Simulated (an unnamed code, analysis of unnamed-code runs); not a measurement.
# K2TiF6 (P-3m1):H_i (+1), local modes and isotope shifts

Which modes are local to H_i in K2TiF6 (P-3m1), and how do they shift with mass?

Main program and level: unnamed code; plane-wave PAW DFT, r2SCAN; finite-displacement force constants among the atoms nearest to a defect, the others at rest; PAW set soft_1.

## 1. Set-up

The cell holds 55 atoms: 12 K, 6 Ti, 36 F and 1 H. Cell: a = 9.876 Å, b = 9.876 Å, c = 9.207 Å, α = 90.0°, β = 90.0°, γ = 120.0°. It derives from K2TiF6 (space group P-3m1). Nearest the centre at fractional (0.667, 0.413, 0.443): F15 at 0.99 Å, Ti36 at 1.11 Å, H55 at 1.85 Å, F50 at 1.94 Å, F48 at 2.03 Å, F17 at 2.15 Å, F12 at 2.17 Å, F54 at 2.92 Å. The cell carries charge +1.

The cell's shortest repeat is 9.2 Å.

## 2. Vibrational modes, charge +1

Forces under small displacements give the force constants. A mode that lives on the defect needs only the atoms around it, at up to six displacements each.

The 5 atoms nearest to the defect's light atom are displaced in turn, the others stay at rest.

phon.qp1/input.yaml reads:

```yaml
crystal:
  lattice:
    - [8.55307385, 4.93811949, 0.0]
    - [-8.55307385, 4.93811949, 0.0]
    - [0.0, 0.0, 9.20712616]
  atoms:
    - { symbol: K, position: [0.01971173482, 0.68173259042, 0.36494464515] }
    - { symbol: K, position: [0.32773037105, 0.33078469169, 0.35241364454] }
    - { symbol: K, position: [0.66596687906, -0.00806839483, 0.34915152073] }
    - { symbol: K, position: [0.00168092903, 0.33081493183, 0.15420785864] }
    - { symbol: K, position: [0.32456709334, -0.00809678693, 0.15737191599] }
    - { symbol: K, position: [0.66067513475, 0.68189734129, 0.14152516317] }
    - { symbol: Ti, position: [-0.00023781161, 6.155499e-05, 0.0035344135] }
    - { symbol: Ti, position: [0.32737063703, 0.66536376494, 0.00287401108] }
    - { symbol: Ti, position: [0.65086028009, 0.32185247023, -0.00588656623] }
    - { symbol: F, position: [0.15877275719, -2.819139e-05, 0.39141749376] }
    - { symbol: F, position: [0.49355445833, 0.66217253275, 0.39143272534] }
    - { symbol: F, position: [0.82343404857, 0.32344098775, 0.39530169846] }
    - { symbol: F, position: [-0.00080356635, 0.15591678199, 0.38817237759] }
    - { symbol: F, position: [0.33686399681, 0.82289750403, 0.38910078408] }
    - { symbol: F, position: [0.67801037658, 0.47866773613, 0.35834247579] }
    - { symbol: F, position: [0.17757595517, 0.50830426408, 0.39103658449] }
    - { symbol: F, position: [0.51331575071, 0.1686511471, 0.39866478086] }
    - { symbol: F, position: [0.84264020811, 0.83938233642, 0.39067754737] }
    - { symbol: F, position: [0.15529053244, 0.15600757463, 0.11833810766] }
    - { symbol: F, position: [0.48456197006, 0.82299905215, 0.11736064489] }
    - { symbol: F, position: [0.79887071733, 0.47895110682, 0.14860024633] }
    - { symbol: F, position: [0.16710701622, 0.66199363995, 0.11502261127] }
    - { symbol: F, position: [0.49831719664, 0.32304929133, 0.11145069582] }
    - { symbol: F, position: [0.83982274213, -1.688464e-05, 0.11498936689] }
    - { symbol: F, position: [-0.00448207722, 0.839492638, 0.11570975814] }
    - { symbol: F, position: [0.32943914272, 0.50836719569, 0.1154500645] }
    - { symbol: F, position: [0.6543485539, 0.16897668971, 0.10833942058] }
    - { symbol: K, position: [0.00308286407, 0.67265843605, 0.84977470446] }
    - { symbol: K, position: [0.32399830753, 0.33445279373, 0.85178473519] }
    - { symbol: K, position: [0.66551646713, -0.01072435269, 0.85601223539] }
    - { symbol: K, position: [0.00915786303, 0.33442872969, 0.65471722993] }
    - { symbol: K, position: [0.32236645571, -0.01074173469, 0.65058361781] }
    - { symbol: K, position: [0.66814840853, 0.67262170928, 0.65673873663] }
    - { symbol: Ti, position: [-0.00110316788, -3.157098e-05, 0.50290400415] }
    - { symbol: Ti, position: [0.33659486123, 0.66537807856, 0.50360224895] }
    - { symbol: Ti, position: [0.66956872075, 0.32176688821, 0.51278909113] }
    - { symbol: F, position: [0.15809814619, 0.00155829929, 0.89104551032] }
    - { symbol: F, position: [0.4877649012, 0.66704348578, 0.89130644714] }
    - { symbol: F, position: [0.83133584505, 0.35146820505, 0.90520104056] }
    - { symbol: F, position: [-0.00132770419, 0.15793348404, 0.89080532602] }
    - { symbol: F, position: [0.33026438839, 0.82520712282, 0.89088527945] }
    - { symbol: F, position: [0.67029537774, 0.49624939535, 0.89898259389] }
    - { symbol: F, position: [0.17284120154, 0.50891379568, 0.88747987449] }
    - { symbol: F, position: [0.50634878259, 0.17868636662, 0.87261060587] }
    - { symbol: F, position: [0.84157813113, 0.84291158763, 0.88918710635] }
    - { symbol: F, position: [0.15784935522, 0.15789141375, 0.615602458] }
    - { symbol: F, position: [0.4934924235, 0.82527168148, 0.61559156255] }
    - { symbol: F, position: [0.82435540891, 0.49635963213, 0.6078249383] }
    - { symbol: F, position: [0.17783185164, 0.66692112617, 0.61519572435] }
    - { symbol: F, position: [0.51852648524, 0.35104439563, 0.60178080023] }
    - { symbol: F, position: [0.8420081433, 0.0013272344, 0.61541348571] }
    - { symbol: F, position: [1.60072e-06, 0.84285860544, 0.61724687162] }
    - { symbol: F, position: [0.33480606451, 0.50894625812, 0.61895452536] }
    - { symbol: F, position: [0.67141194674, 0.17883990071, 0.6342560243] }
    - { symbol: H, position: [0.73387935378, 0.46973477165, 0.25350586293] }
  host:
    repeats: [1, 1, 2]
    atoms:
      - { symbol: K, position: [0.0, 0.66666667, 0.70030452] }
      - { symbol: K, position: [0.33333333, 0.33333333, 0.70030452] }
      # ... 25 more atoms of the perfect host
total_charge: 1
basis:
  ecutwfc: 500
  xc_grid: 2
hamiltonian:
  xc: r2scan
  pseudopotentials: { kind: paw, paw: { folder: soft_1 } }
kpoints:
  mp_grid: { grid: [1, 1, 1] }
scf:
  occupations: { method: fermi_dirac, width: 0.01 }
  max_iter: 60
output: {}
checkpoint:
  read: "../qp1.relax_smeared.run"
  write: "../phon.qp1.run"
  compress: false
  write_wavefunctions: false
  write_every: 100000
phonons:
  supercell: [1, 1, 1]
  displaced_sites: [11, 14, 20, 22, 54]
```

On the command line:

```console
$ dft run input.yaml --threads 4 --pin off --max-ram 11304MiB --backend cpu --events-out ev --progress --plain --runs-dir out
```

Numbers of over 12 decimals in the logs are rounded to 6 here.

The log of the run:

```text
[... repeated set-up lines and file paths are left out, and long positions are rounded to six places ...]
Warning: basis.xc_grid 2: finite-displacement phonons take 5 at the least, and a number is run as typed, so the frequencies can be off [figures from the program's tests cut]
Engine: dft, aarch64-unknown-linux-gnu
Pseudopotentials: kind: paw
Pseudopotential: K, paw, valence charge 9, recommended cutoff 500 eV (meta_gga), soft_1/K.paw
Pseudopotential: Ti, paw, valence charge 12, recommended cutoff 500 eV (meta_gga), soft_1/Ti.paw
Pseudopotential: F, paw, valence charge 7, recommended cutoff 500 eV (meta_gga), soft_1/F.paw
Pseudopotential: H, paw, valence charge 1, recommended cutoff 500 eV (meta_gga), soft_1/H.paw
Functional definition: r2SCAN
  parameter k0 = 0.174
  parameter k1 = 0.065
  parameter a1 = 4.9479
  exchange = r2scan_x(k0 = k0, k1 = k1, a1 = a1)
  correlation = r2scan_c
Crystal: 55 atoms, lattice volume = 777.746 Å³
Basis set: ecut = 500 eV, 19761 PW (Γ), exchange–correlation on 150×150×144 points (8 copies of the dense FFT grid, shifted against one another)
Bands: 271, of which v1, the nominal top of the filled ones, is band 216 counted from 1 (215 counted from 0)
Symmetry: 1 space group operations
k-points: 1
Non-local potential: K, projectors of the file, l = 0: 3, l = 1: 2, l = 2: 2
Non-local potential: Ti, projectors of the file, l = 0: 3, l = 1: 2, l = 2: 3, l = 3: 1
Non-local potential: F, projectors of the file, l = 0: 2, l = 1: 2, l = 2: 1
Non-local potential: H, projectors of the file, l = 0: 2, l = 1: 1
PAW form: soft (Blöchl's): semilocal exchange-correlation on the pseudo side does not see the compensation charge
PAW frozen core: K, regenerated for the run's functional (the file was generated under x = pbe(κ = 0.804, μ = 0.219515), c = pbe(β = 0.066725))
PAW frozen core: Ti, regenerated for the run's functional (the file was generated under x = pbe(κ = 0.804, μ = 0.219515), c = pbe(β = 0.066725))
PAW frozen core: F, regenerated for the run's functional (the file was generated under x = pbe(κ = 0.804, μ = 0.219515), c = pbe(β = 0.066725))
PAW one-centre angular grid: K, 302 points (default); XC on 160 Gauss nodes
PAW one-centre angular grid: Ti, 590 points (default); XC on 160 Gauss nodes
PAW one-centre angular grid: F, 302 points (default); XC on 160 Gauss nodes
PAW one-centre angular grid: H, 302 points (default); XC on 160 Gauss nodes
Initial density: read from a saved state, or passed on in memory by an earlier SCF of this step, an earlier step, the calling program or the single point that the run made first
Stability of the state it starts from, as read at its close in the unpolarized treatment: not read negative (Ritz values of 1 − χ₀K, real part plus size of imaginary part, from 1.1 to 1.5, by its mixing steps under no symmetry)
Initial wavefunctions: those read from a saved state, or passed on in memory by an earlier step or the calling program
Functional: x = r2scan, c = r2scan; τ floored in thin density (d = 2e-4 eV/Å³)
iter 1 solved again at ethr=3.38e-12 eV; its pass at ethr=3.10e-3 eV (dr2=1.46e-8 eV) is discarded
SCF iter   1: F=—  HF=-62794.544484 eV  |F-HF|=—  |Δ(HF+E_count)|=         —  Δρ=1.48e-6  dr2=1.46e-8  dr2_τ=1.56e-9  ethr=3.38e-12  ⟨swp⟩=1.0  Hψ=753  notcnv=0
preconditioner: auto → Resta (q_TF=auto, 2.474 Å⁻¹)  ε∞=3.3  [insulator: Δε(μ)=5.076 eV  Ē_g=17.037 eV  σ=0.010 eV  W_gap=1.00  n_scr=198 (ndim 8)  ℏωp=26.1 eV  f_vac=0.088  D(μ)=0.00/eV (n_scr^D=0)  ε∞_Penn≈3.3]
SCF iter   2: F=—  HF=-62794.544484 eV  |F-HF|=—  |Δ(HF+E_count)|=   2.68e-9  Δρ=8.59e-7  dr2=6.47e-9  dr2_τ=5.96e-10  ethr=3.37e-12  ⟨swp⟩=1.0  Hψ=271  notcnv=0
SCF iter   3: F=—  HF=-62794.544484 eV  |F-HF|=—  |Δ(HF+E_count)|=   2.64e-9  Δρ=7.65e-7  dr2=4.59e-9  dr2_τ=4.28e-10  ethr=1.50e-12  ⟨swp⟩=2.0  Hψ=465  notcnv=0
[...]
SCF 8 converged in 5 iterations: F = -62794.544456 eV  dr2 = 4.32e-12
[...]
SCF 9 converged in 9 iterations: F = -62794.544454 eV  dr2 = 4.11e-12
[...]
SCF 10 converged in 5 iterations: F = -62794.544452 eV  dr2 = 5.06e-12
[...]
SCF 11 converged in 9 iterations: F = -62794.544470 eV  dr2 = 2.24e-12
[...]
SCF 12 converged in 6 iterations: F = -62794.544468 eV  dr2 = 4.40e-13
[...]
SCF 13 converged in 9 iterations: F = -62794.544434 eV  dr2 = 5.70e-12
[...]
SCF 14 converged in 5 iterations: F = -62794.544440 eV  dr2 = 4.27e-12
[...]
SCF 28 converged in 5 iterations: F = -62794.544451 eV  dr2 = 3.31e-12
[...]
SCF 29 converged in 9 iterations: F = -62794.544466 eV  dr2 = 9.67e-13
[...]
SCF 30 converged in 4 iterations: F = -62794.544469 eV  dr2 = 3.77e-12
[...]
SCF 31 converged in 9 iterations: F = -62794.544456 eV  dr2 = 1.67e-12
[...]
SCF 32 converged in 4 iterations: F = -62794.544459 eV  dr2 = 5.43e-12
SCF converged after 2 iterations
Free energy (F): -62794.544484 eV
Harris-Foulkes:  -62794.544484 eV  (|F-HF|=2.18e-11)
Internal energy: -62794.544484 eV  (E = F + TS)
E sigma→0 (E₀):  -62794.544484 eV
Fermi energy:    3.791824 eV
--- Per-component energies (eV) ---
  E_band       = -4431.140094
  E_kinetic    = 11898.267447
  E_local      = -36860.503060  (includes V_loc(G=0)·N_el)
  E_nonlocal   = 3594.215237
  E_hartree    = 13903.959183
  E_xc         = -5054.140964
  E_vxc        = -7278.003484  (∫ρ·V_xc dr)
  E_paw        = -23204.255279  (= ΣΔE_a)
  E_vpaw       = -4092.562955  (= ΣTr[D̂ρ^β])
  E_aug_tail   = 0.010030  (compensation charges beyond the density's cutoff)
  E_vtau       = 499.518261  (kinetic-family band-sum trace: ∫τ·v_τ [+ j·A + Jᵃ·Aᵃ] dr)
  E_ewald      = -27067.092017
  E_core_change = -5.005063  (= ΣΔE_core)
  E_smearing   = -0.000000  (= −TS)
  E_closure    = -0.000000  (closes the sum)
  E_deformation_potential = 13.363443  (in the stress; not in F)
  Σ components = -62794.544484   (vs F -62794.544484, Δ=0.00e0)
--- Forces (eV/Å), atoms counted from 1 ---
  atom   1  K     -0.00039105    -0.00126767     0.00016190
  atom   2  K     -0.00072735    -0.00021659    -0.00003876
  [... 9 atoms left out ...]
  atom  12  F      0.00024834    -0.00064234    -0.00068810
  [... 2 atoms left out ...]
  atom  15  F      0.00035306     0.00036890    -0.00120883
  [... 1 atom left out ...]
  atom  17  F     -0.00064950     0.00100826    -0.00092869
  [... 3 atoms left out ...]
  atom  21  F      0.00038160    -0.00007756     0.00132662
  [... 14 atoms left out ...]
  atom  36  Ti     0.00082285     0.00028442     0.00339983
  [... 11 atoms left out ...]
  atom  48  F     -0.00009024     0.00054365     0.00065230
  [... 1 atom left out ...]
  atom  50  F      0.00076402     0.00012001    -0.00053610
  [... 3 atoms left out ...]
  atom  54  F     -0.00186453     0.00045032    -0.00141803
  atom  55  H      0.00005021     0.00106104    -0.00042783
  max |Σ_I F_I| component: 4.38e-3 eV/Å
--- Band table (eV) ---
  k-point 0: bands = ["-56.4936", "-56.4924", "-55.9845", "-55.9844", [... 263 left out ...] "13.6934", "13.7335", "13.7580", "13.7942"]
--- Phonons: 30 displaced members + reference (amplitude 0.0025 Å, Σ member SCF iterations 207) ---
  symmetry images taken by strict's conditions (phonons.symmetry_images: auto; settled by no image being taken that strict refuses)
  force constants formed among 5 of 55 sites (F 11, F 14, F 20, F 22, H 54); the other 50 at rest. The modes move the named sites alone.
  the frequencies, the zero-point energy and the sums are of the block with the acoustic sum rule laid on its rows. Row sums over every site: 1.7e-2 eV/Å² at the most
  transpose residual: 2.9e-4 eV/Å²
  largest component of a force at the reference: 1.3e-3 eV/Å on a named site, 3.6e-3 eV/Å on a site at rest
  frequencies among the named sites at Γ of the cell (cm⁻¹): 129.79 180.51 198.35 203.72 207.68 212.87 220.65 303.17 315.31 509.57 511.36 659.33 1240.15 1246.98 1451.27
  unstable modes among the named sites: 0
  frequencies as built, with no sum rule (cm⁻¹): 129.30 180.50 198.38 203.58 207.72 212.83 220.57 303.14 315.18 509.57 511.36 659.32 1240.28 1246.99 1451.26
  zero-point energy: 0.470563 eV/cell   skipped modes (ω ≤ 0): 0
  not written: the harmonic force-constant file, the file of eigenvectors (these modes' are written with the force constants), the density of states and the dispersion, which are of every site
```

Elapsed: 4.9 min, on 4 threads of Arm Neoverse V1, shared host; peak memory 1.3 GiB.

Frequencies (cm⁻¹): 130, 181, 198, 204, 208, 213, 221, 303, 315, 510, 511, 659, 1240, 1247, 1451.

The highest modes, neighbours within 0.3 cm⁻¹ together, with the atoms that hold the largest share of the mass-weighted motion:

| mode (cm⁻¹) | modes | mostly on | share |
| --- | --- | --- | --- |
| 1451 | 1 | H55 | 0.98 |
| 1247 | 1 | H55 | 0.97 |
| 1240 | 1 | H55 | 0.97 |
| 659 | 1 | 2 F atoms | 0.99 |
| 511 | 1 | 2 F atoms | 0.98 |
| 510 | 1 | 2 F atoms | 0.98 |
| 315 | 1 | 4 F atoms | 0.98 |
| 303 | 1 | 4 F atoms | 0.98 |
| 221 | 1 | 4 F atoms | 1.00 |
| 213 | 1 | 4 F atoms | 1.00 |
| 208 | 1 | 4 F atoms | 1.00 |
| 204 | 1 | 4 F atoms | 1.00 |

Displacements in the mode at 1451 cm⁻¹, the longest set to 1:

| atom | x | y | z |
| --- | --- | --- | --- |
| H55 | 0.30 | 0.17 | -0.94 |
| F15 | -0.02 | 0.00 | 0.01 |
| F21 | -0.01 | -0.02 | 0.01 |

The same force constants with one atom's mass changed (harmonic; one of equivalent atoms and modes; a selection: the three modes with most weight on each atom were tried, and rows pass where the shift fits the atom's share). 0.113 u is the muon, whose zero-point motion makes the harmonic value poor.

| atom | mass (u) | new mass (u) | mode (cm⁻¹) | with the new mass (cm⁻¹) | old over new |
| --- | --- | --- | --- | --- | --- |
| H55 | 1.008 | 0.113 | 1451 | 4292 | 0.338 |
| H55 | 1.008 | 0.113 | 1247 | 3667 | 0.340 |
| H55 | 1.008 | 0.113 | 1240 | 3643 | 0.340 |
| H55 | 1.008 | 2.014 | 1451 | 1037 | 1.400 |
| H55 | 1.008 | 2.014 | 1247 | 898 | 1.389 |
| H55 | 1.008 | 2.014 | 1240 | 892 | 1.390 |
| H55 | 1.008 | 3.016 | 1451 | 856 | 1.694 |
| H55 | 1.008 | 3.016 | 1247 | 750 | 1.662 |
| H55 | 1.008 | 3.016 | 1240 | 742 | 1.672 |

## 3. Results

```
atoms displaced      : 5
highest modes        : 1451, 1247, 1240, 659 cm⁻¹
highest mode lies on : H55, share 0.98
```

In words: The highest mode among the displaced atoms lies at 1451 cm⁻¹, with a share of 0.98 on H55. More than 3 % above the host's highest zone-centre mode (662 cm⁻¹, from a linear-response run of the host's unit cell, which may be at another functional or a lower cutoff, so it is good to some per cent) lie 1451 cm⁻¹ (H55), 1247 cm⁻¹ (H55), 1240 cm⁻¹ (H55). A mode above the host's spectrum can't spread into the crystal, and holding atoms can only lower the highest mode, so that one is local unless the host has higher modes off the zone centre. In the relaxed cell the nearest neighbours of H55 are F15 at 1.14 Å, F21 at 1.14 Å and F23 at 2.42 Å. Deuterium moves the 1451 cm⁻¹ mode to 1037 cm⁻¹, a ratio of 1.400 against √2 = 1.414 for a hydrogen on a fixed wall. Limits: harmonic modes at zero temperature, the far atoms held, one cell of 55 atoms sampled at the zone centre, and r2SCAN's own bond lengths, which move frequencies by a few per cent. The run warns that the grid of the exchange–correlation energy is coarse for finite displacements.

[Logs are printed without paths, hosts, clocks, repeated set-up lines and the standing remarks that a program may print on its own settings, such as how far it seeks lower states.]

[Hosts, paths, dates, database ids (printed as entryN), source tags and the programs' standing remarks are cut or masked in the printed files.]

[For some hosts the program warned that the k-mesh of the response run may be too coarse for force constants and the static dielectric constant; such warnings are not shown here.]
